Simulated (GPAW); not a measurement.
Consider NaYS2 (R-3m).

```cif
data_structure
_symmetry_space_group_name_H-M 'P 1'
_symmetry_Int_Tables_number 1
_cell_length_a 7.0060
_cell_length_b 7.0060
_cell_length_c 7.0060
_cell_angle_alpha 32.836
_cell_angle_beta 32.836
_cell_angle_gamma 32.836
_cell_volume 89.95
loop_
_atom_site_label
_atom_site_type_symbol
_atom_site_fract_x
_atom_site_fract_y
_atom_site_fract_z
_atom_site_occupancy
Y1 Y 0.50000 0.50000 0.50000 1
S2 S 0.75740 0.75740 0.75740 1
S3 S 0.24260 0.24260 0.24260 1
Na4 Na 0.00000 0.00000 0.00000 1
```

Absorber: atom 4, with 6 S at 2.91 Å (octahedral, site symmetry -3m). Method: GPAW, LDA, full core hole (charged cell), 12-atom cell with 6.9 Å between holes, 4×4×4 k points, dipole transitions, Gaussian full width 0.9 eV up to 4 eV, rising linearly to 3.5 eV at 25 eV.

Question: What does the Na K edge look like?

Main maxima up to 24 eV above the zero (height): 3.6 eV (2.59), 11.3 eV (0.97) and 16.3 eV (0.84). A K edge sees empty p states on the absorber. The total-energy difference plus the lowest empty eigenvalue puts the zero at 1076.23 eV. One term is added: -11.92 eV, since the hole is spin-paired here and a spin-polarised one costs that much less in the free atom (computed apart). The photon energy is then 1064.31 eV. The tabulated edge of the element is 1070.8 eV. The functional and the charged cell's background leave an error in such absolute values: in the free atom LDA prices this hole 5.9 eV below PBE (computed apart), and PBE is itself good to a few eV.

The Na K spectrum (energy from the lowest empty level; intensity scaled to a mean of 1 over the first 20 eV; polarised curves are means over the symmetry-equivalent atoms):

```
E (eV)  isotropic  ε ⊥ c  ε ∥ c
  -2.0       0.00   0.00   0.00
  -1.0       0.00   0.00   0.00
   0.0       0.00   0.00   0.00
   1.0       0.07   0.09   0.04
   2.0       0.45   0.57   0.20
   3.0       1.94   1.71   2.41
   4.0       2.29   2.48   1.91
   5.0       1.51   1.53   1.47
   6.0       1.46   1.34   1.69
   7.0       1.37   1.29   1.51
   8.0       1.21   1.11   1.43
   9.0       0.94   0.99   0.84
  10.0       0.90   1.03   0.64
  11.0       0.96   1.02   0.85
  12.0       0.92   0.94   0.89
  13.0       0.81   0.81   0.82
  14.0       0.77   0.81   0.69
  15.0       0.79   0.83   0.72
  16.0       0.84   0.78   0.96
  17.0       0.82   0.69   1.08
  18.0       0.76   0.65   0.99
  19.0       0.75   0.71   0.83
  20.0       0.73   0.76   0.66
  21.0       0.65   0.71   0.52
  22.0       0.57   0.62   0.46
  23.0       0.55   0.58   0.50
  24.0       0.58   0.58   0.57
  25.0       0.58   0.58   0.58
  26.0       0.55   0.57   0.52
  27.0       0.52   0.56   0.44
  28.0       0.51   0.56   0.41
  29.0       0.52   0.56   0.44
  30.0       0.53   0.55   0.49
  31.0       0.52   0.53   0.51
  32.0       0.51   0.51   0.50
```

The mesh is coarse (0.28 Å⁻¹ between points), so small maxima may be mesh ripples. The structure is a published determination, not relaxed.

Run times and hardware (GPAW, LDA, NaYS2, cutoff 500 eV), all on 4 MPI ranks of Arm Neoverse V2, shared host:

| run | atoms | k-mesh | spectrum's k-mesh | empty bands | core hole | wall time |
| --- | --- | --- | --- | --- | --- | --- |
| SCF | 4 | 7×7×7 | – | – | – | 55 s |
| core-level spectrum | 12 | 3×3×3 | 4×4×4 | 178 | FCH | 7.2 min |

[Banner, clock and machine lines of the logs are left out without a mark of their own.]

[Logs are printed without paths, hosts, clocks, repeated set-up lines and the standing remarks that a program may print on its own settings, such as how far it seeks lower states.]

[Hosts, paths, dates, database ids (printed as entryN), source tags and the programs' standing remarks are cut or masked in the printed files.]

[Lists of maxima count a maximum above −3 eV only where it reaches 4 % of the highest in the window and stands out from its surroundings by 2 % of it (1.5 % where it reaches 55 %); shoulders and weaker maxima are passed over, and of the rest the first, up to two pre-edge ones and the few strongest are named.]
